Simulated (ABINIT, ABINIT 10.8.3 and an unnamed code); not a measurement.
# PNO (P3_2): one GW calculation in two programs

Wanted: a cross-check of GW on PNO (P3_2) between programs and kinds of potentials.

Method: LDA and many-body steps on it, plane waves, in ABINIT 10.8.3 and the unnamed code.

This is a report of a sequence of runs, with most program output left out.

## Step 1: Set-up

The structure is trigonal, space group P3_2 (No. 145). The conventional cell has a = 4.784 Å, b = 4.784 Å, c = 5.281 Å, α = 90.00°, β = 90.00°, γ = 120.00°. Nearest to P lie 2 N at 1.57 Å and 2 O at 1.60 to 1.62 Å. N has 2 P at 1.57 Å nearest. Nearest to O lie 2 P at 1.60 to 1.62 Å. Farther neighbours and most contacts between anions are not listed.

The cell and positions are those that the Materials Project relaxed with its own functionals (PBE, PBE+U or r2SCAN), kept fixed.

## Step 2: Empty states on the mesh, 3×3×2 mesh, 212 bands

This step: ABINIT 10.8.3; DFT, LDA, plane waves, norm-conserving pseudopotentials.

The sums over transitions need many empty states on a uniform mesh; this step solves for them.

run.abi reads:

```
acell 3*1.0 Angstrom
rprim 
  4.783611555019 -0.000000000004 0.000000000000
  -2.391805777506 4.142729128486 0.000000000000
  0.000000000000 0.000000000000 5.281207000000
ntypat 3
znucl 15 7 8
natom 9
typat 1 1 1 2 2 2 3 3 3
xred 
  0.985906000000 0.461916000000 0.328176000000
  0.538084000000 0.523990000000 0.994842666667
  0.476010000000 0.014094000000 0.661509333333
  0.388331000000 0.260582000000 0.782152000000
  0.872251000000 0.611669000000 0.115485333333
  0.739418000000 0.127749000000 0.448818666667
  0.146478000000 0.720287000000 0.556338000000
  0.279713000000 0.426191000000 0.223004666667
  0.573809000000 0.853522000000 0.889671333333
pp_dirpath "pseudos"
pseudos "P.upf, N.upf, O.upf"
ecut 36
ngkpt 3 3 2
nshiftk 1
shiftk 0 0 0
kptopt 1
chksymbreak 0
iscf -2
irdden 1
istwfk *1
nband 212
nbdbuf 18
tolwfr 1e-09
nstep 60
prtvol 0
indata_prefix "in"
outdata_prefix "out"
tmpdata_prefix "tmp"
```

Run with:

```console
$ OMP_NUM_THREADS=1 mpirun -n 4 abinit run.abi > log
```

Hardware: 4 MPI ranks of Intel Xeon Platinum 8559C (Emerald Rapids), shared host.

This step gave:

```yaml
gap: 5.226 eV
k_of_the_valence_top: 0.3333, 0.3333, 0
k_of_the_conduction_bottom: 0, 0, 0
least_direct_gap: 5.422 eV
k_points_computed: 6
lowest_point_of_the_top_converged_band_above_the_valence_top: 71.4917 eV
```

On this mesh the gap is 5.226 eV.

The density comes from a self-consistent run that is not shown.

## Step 3: Screening, 3×3×2 mesh, 93 bands, screening to 114.3 eV

The RPA dielectric matrix is built and inverted for each q.

This step: RPA screening on LDA, plane waves, norm-conserving pseudopotentials.

Edit run.abi of step 2 so:

```diff
@@ -27,10 +27,11 @@
 chksymbreak 0
-iscf -2
-irdden 1
 istwfk *1
-nband 212
-nbdbuf 18
-tolwfr 1e-09
-nstep 60
-prtvol 0
+occopt 1
+irdwfk 1
+optdriver 3
+nband 93
+ecuteps 4.2
+inclvkb 2
+awtr 1
+symchi 1
 indata_prefix "in"
```

Numbers from this step:

- ε∞ with local fields, on this mesh, along the program's q direction: 3.308
- the same without local fields: 3.653
- plasma frequency: 25.15 eV
- plane waves in the screening matrix: 303

Local fields lower ε∞ by 9 %. On a Γ-centred mesh this coarse the value itself is usually too large, while a short band sum pulls it down.

## Step 4: ABINIT, norm-conserving, Godby-Needs plasmon pole

The self-energy is evaluated for the states that the input lists, and the levels follow from it, in one-shot runs by the linearised quasiparticle equation.

This step: G0W0 on LDA, plane waves, norm-conserving pseudopotentials.

Edit run.abi of step 3 so:

```diff
@@ -30,8 +30,19 @@
 irdwfk 1
-optdriver 3
+optdriver 4
 nband 93
+gwcalctyp 0
+ecutsigx 36
+symsigma 1
+nkptgw 3
+kptgw 
+  0.3333333333 0.3333333333 0.0000000000
+  0.0000000000 0.0000000000 0.0000000000
+  0.3333333333 0.0000000000 0.0000000000
+bdgw 
+  23 26
+  23 27
+  23 26
 ecuteps 4.2
-inclvkb 2
-awtr 1
-symchi 1
+irdscr 1
+ppmodel 1
 indata_prefix "in"
```

This step gave:

| Quantity | Value |
| --- | --- |
| G0W0 gap on the points computed | 7.461 eV |
| starting gap on the mesh | 5.226 eV |
| k of the valence top | 0.3333, 0.3333, 0 |
| k of the conduction bottom | 0, 0, 0 |
| Z at the valence top | 0.808 |
| Z at the conduction bottom | 0.828 |
| least direct G0W0 gap on the computed points | 7.737 eV |

The gap on the mesh goes from 5.23 eV to 7.46 eV, a correction of +2.24 eV.

## Step 5: Screening, 3×3×2 mesh, 93 bands, screening to 114.3 eV

This step: RPA screening on LDA, plane waves, norm-conserving pseudopotentials.

Edit run.abi of step 4 so:

```diff
@@ -30,19 +30,14 @@
 irdwfk 1
-optdriver 4
+optdriver 3
 nband 93
-gwcalctyp 0
-ecutsigx 36
-symsigma 1
-nkptgw 3
-kptgw 
-  0.3333333333 0.3333333333 0.0000000000
-  0.0000000000 0.0000000000 0.0000000000
-  0.3333333333 0.0000000000 0.0000000000
-bdgw 
-  23 26
-  23 27
-  23 26
 ecuteps 4.2
-irdscr 1
-ppmodel 1
+inclvkb 2
+awtr 1
+symchi 1
+gwcalctyp 2
+nfreqre 16
+freqremax 40 eV
+nfreqim 8
+spmeth 1
+nomegasf 120
 indata_prefix "in"
```

This step gave:

```
ε∞ with local fields, on this mesh, along the program's q direction : 3.312
the same without local fields                                       : 3.658
plasma frequency                                                    : 25.15 eV
plane waves in the screening matrix                                 : 303
```

## Step 6: ABINIT, norm-conserving, contour deformation

This step: G0W0 on LDA, plane waves, norm-conserving pseudopotentials.

Edit run.abi of step 5 so:

```diff
@@ -30,14 +30,18 @@
 irdwfk 1
-optdriver 3
+optdriver 4
 nband 93
+gwcalctyp 2
+ecutsigx 36
+symsigma 1
+nkptgw 3
+kptgw 
+  0.3333333333 0.3333333333 0.0000000000
+  0.0000000000 0.0000000000 0.0000000000
+  0.3333333333 0.0000000000 0.0000000000
+bdgw 
+  23 26
+  23 27
+  23 26
 ecuteps 4.2
-inclvkb 2
-awtr 1
-symchi 1
-gwcalctyp 2
-nfreqre 16
-freqremax 40 eV
-nfreqim 8
-spmeth 1
-nomegasf 120
+irdscr 1
 indata_prefix "in"
```

This step gave:

```yaml
g0w0_gap_on_the_points_computed: 7.476 eV
starting_gap_on_the_mesh: 5.226 eV
k_of_the_valence_top: 0.3333, 0.3333, 0
k_of_the_conduction_bottom: 0, 0, 0
z_at_the_valence_top: 0.796
z_at_the_conduction_bottom: 0.82
least_direct_g0w0_gap_on_the_computed_points: 7.736 eV
```

Against G0W0 in ABINIT (3×3×2 mesh, 93 bands, screening to 114.3 eV, Godby-Needs plasmon pole), the gap moves by +0.015 eV.

## Step 7: unnamed code, norm-conserving, Godby-Needs plasmon pole

This step: unnamed code; G0W0 on LDA, plane waves, norm-conserving pseudopotentials.

Now the one-shot GW correction: screening in the RPA, then the self-energy of the levels asked for.

input.yaml reads:

```yaml
crystal:
  lattice:
    - [4.783611555, 0.0, 0.0]
    - [-2.3918057775, 4.1427291285, 0.0]
    - [0.0, 0.0, 5.281207]
  atoms:
    - { symbol: P, position: [0.985906, 0.461916, 0.328176] }
    - { symbol: P, position: [0.538084, 0.52399, 0.9948426667] }
    - { symbol: P, position: [0.47601, 0.014094, 0.6615093333] }
    - { symbol: "N", position: [0.388331, 0.260582, 0.782152] }
    - { symbol: "N", position: [0.872251, 0.611669, 0.1154853333] }
    - { symbol: "N", position: [0.739418, 0.127749, 0.4488186667] }
    - { symbol: O, position: [0.146478, 0.720287, 0.556338] }
    - { symbol: O, position: [0.279713, 0.426191, 0.2230046667] }
    - { symbol: O, position: [0.573809, 0.853522, 0.8896713333] }
kpoints:
  mp_grid: { grid: [3, 3, 2] }
hamiltonian:
  xc: lda
  pseudopotentials: { kind: nc, accuracy: standard }
scf:
  occupations: { method: fixed }
gw:
  n_empty_bands: 69
  ecut_chi: 114.29
  qp_bands: [v2, c2]
  qp_kpoints:
    - [0.3333333333333, 0.3333333333333, 0.0]
    - [0.0, 0.0, 0.0]
    - [0.3333333333333, 0.0, 0.0]
  screening: { model: godby_needs }
  pair_densities: pseudo
  plasmon_pole_fit_frequency: 25.1472
basis:
  ecutwfc: 979.61
```

Run with:

```console
$ dft run input.yaml --threads 4 --pin off --max-ram 7372MiB --backend cpu --events-out ev --progress --plain --runs-dir out
```

It took 6.7 s on 4 threads; peak memory 0.96 GiB; 25 s of CPU time.

Numbers from this step:

- G0W0 gap on the points computed: 7.510 eV
- starting gap on the mesh: 5.226 eV
- Z at the valence top: 0.8042
- Z at the conduction bottom: 0.8258
- k of the valence top: 0.3333, 0.3333, 0
- k of the conduction bottom: 0, 0, 0
- gap by the linearised equation: 7.527 eV

Against G0W0 in ABINIT (3×3×2 mesh, 93 bands, screening to 114.3 eV, Godby-Needs plasmon pole), the gap moves by +0.049 eV.

## Step 8: unnamed code, PAW, contour deformation

This step: G0W0 on LDA, plane waves, PAW.

Edit input.yaml of step 7 so:

```diff
@@ -19,3 +19,2 @@
   xc: lda
-  pseudopotentials: { kind: nc, accuracy: standard }
 scf:
@@ -30,6 +29,2 @@
     - [0.3333333333333, 0.0, 0.0]
-  screening: { model: godby_needs }
-  pair_densities: pseudo
-  plasmon_pole_fit_frequency: 25.1472
-basis:
-  ecutwfc: 979.61
+  screening: { model: contour_deformation }
```

Run time: 4.1 s. Hardware: 4 threads; peak memory 0.57 GiB.

This step gave:

```yaml
g0w0_gap_on_the_points_computed: 7.619 eV
starting_gap_on_the_mesh: 5.229 eV
z_at_the_valence_top: 0.7923
z_at_the_conduction_bottom: 0.8187
k_of_the_valence_top: 0.3333, 0.3333, 0
k_of_the_conduction_bottom: 0, 0, 0
gap_by_the_linearised_equation: 7.657 eV
```

Against G0W0 in ABINIT (3×3×2 mesh, 93 bands, screening to 114.3 eV, contour deformation), the gap moves by +0.143 eV.

## Step 9: unnamed code, norm-conserving, contour deformation

This step: G0W0 on LDA, plane waves, norm-conserving pseudopotentials.

Edit input.yaml of step 8 so:

```diff
@@ -19,2 +19,3 @@
   xc: lda
+  pseudopotentials: { kind: nc, accuracy: standard }
 scf:
@@ -30 +31,4 @@
   screening: { model: contour_deformation }
+  pair_densities: pseudo
+basis:
+  ecutwfc: 979.61
```

The job ended after 6.8 s (4 threads; peak memory 0.94 GiB).

Numbers from this step:

```
G0W0 gap on the points computed : 7.501 eV
starting gap on the mesh        : 5.226 eV
k of the valence top            : 0.3333, 0.3333, 0
k of the conduction bottom      : 0, 0, 0
gap by the linearised equation  : 7.528 eV
```

Against G0W0 in ABINIT (3×3×2 mesh, 93 bands, screening to 114.3 eV, contour deformation), the gap moves by +0.025 eV.

## Step 10: The runs together

Times are wall times on the hardware named with each run, good to a factor of about two.

| run | mesh | bands | screening cutoff (eV) | DFT gap (eV) | gap on the mesh (eV) | direct (eV) | ε∞ used | time |
| --- | --- | --- | --- | --- | --- | --- | --- | --- |
| ABINIT, norm-conserving, Godby-Needs plasmon pole | 3×3×2 | 93 | 114.3 | 5.226 | 7.461 | 7.737 | 3.31 | - |
| ABINIT, norm-conserving, contour deformation | 3×3×2 | 93 | 114.3 | 5.226 | 7.476 | 7.736 | 3.31 | - |
| unnamed code, norm-conserving, Godby-Needs plasmon pole | 3×3×2 | 93 | 114.29 | 5.226 | 7.510 | - | 3.30 | 6.7 s |
| unnamed code, PAW, contour deformation | 3×3×2 | 93 | 114.29 | 5.229 | 7.619 | - | 3.33 | 4.1 s |
| unnamed code, norm-conserving, contour deformation | 3×3×2 | 93 | 114.29 | 5.226 | 7.501 | - | 3.30 | 6.8 s |

## Step 11: What came out

| Item | Value |
| --- | --- |
| ABINIT, norm-conserving, Godby-Needs plasmon pole | 7.461 eV |
| ABINIT, norm-conserving, contour deformation | 7.476 eV |
| unnamed code, norm-conserving, Godby-Needs plasmon pole | 7.510 eV |
| unnamed code, PAW, contour deformation | 7.619 eV |
| unnamed code, norm-conserving, contour deformation | 7.501 eV |
| known limits | not at the basis limit; coarse k mesh |

unnamed code, norm-conserving, Godby-Needs plasmon pole lies +0.049 eV from ABINIT, norm-conserving, Godby-Needs plasmon pole; the starts differ by +0.0004 eV and the shifts by +0.049 eV. The unnamed code solves the quasiparticle equation for its root while ABINIT linearises it; linearised, the unnamed code gives 7.527 eV, +0.066 eV from ABINIT. The unnamed code, PAW, contour deformation lies +0.143 eV from ABINIT, norm-conserving, contour deformation; the starts differ by +0.004 eV and the shifts by +0.140 eV. The unnamed code solves the quasiparticle equation for its root while ABINIT linearises it; linearised, the unnamed code gives 7.657 eV, +0.181 eV from ABINIT. The unnamed code, norm-conserving, contour deformation lies +0.025 eV from ABINIT, norm-conserving, contour deformation; the starts differ by +0.0004 eV and the shifts by +0.024 eV. The unnamed code solves the quasiparticle equation for its root while ABINIT linearises it; linearised, the unnamed code gives 7.528 eV, +0.052 eV from ABINIT. Rows with PAW differ in potentials and in the treatment of core-valence exchange; only pairs with norm-conserving files and the same frequency model test the programs themselves. The unnamed code builds its density on the GW mesh itself and its time holds the whole chain; ABINIT read a density from a denser mesh. Bands and cutoff are finite, so the gap is not at the basis limit. The miss can reach some tenths of an eV and take either sign; the mesh is an error of its own. In the G0W0 runs levels were corrected at 3 k points alone, so a gap called «on the mesh» is the least over those, and an edge elsewhere would be missed. A denser mesh or path gives a starting gap of 5.14 eV: the GW mesh misses a band edge, so its gaps are not the fundamental one. The 3×3×2 mesh is coarse for this cell (its supercell is 11 Å along the shortest edge). The RPA ε∞ on it, from the LDA start, is 3.27 and 3.36; such meshes misread the long-range screening, most where the gap is narrow.

[Paths, hosts, dates, memory and timing lines, banners, echoed tables and standing remarks are left out of the program output.]

[Logs are printed without paths, hosts, clocks, repeated set-up lines and the standing remarks that a program may print on its own settings, such as how far it seeks lower states.]

[Runs of the session that timed out or met a known fault of the program may be left out.]

[Hosts, paths, dates, database ids (printed as entryN), source tags and the programs' standing remarks are cut or masked in the printed files.]

[G0W0 gaps are taken among the corrected bands and points alone; a level outside them can change the order at an edge.]

[Where the unnamed code stands beside ABINIT at settings called matched, ABINIT's density can come from a denser mesh and the files from another edition; pairs whose starting gaps differed by over 0.03 eV were left out, so agreement reads better than it is.]
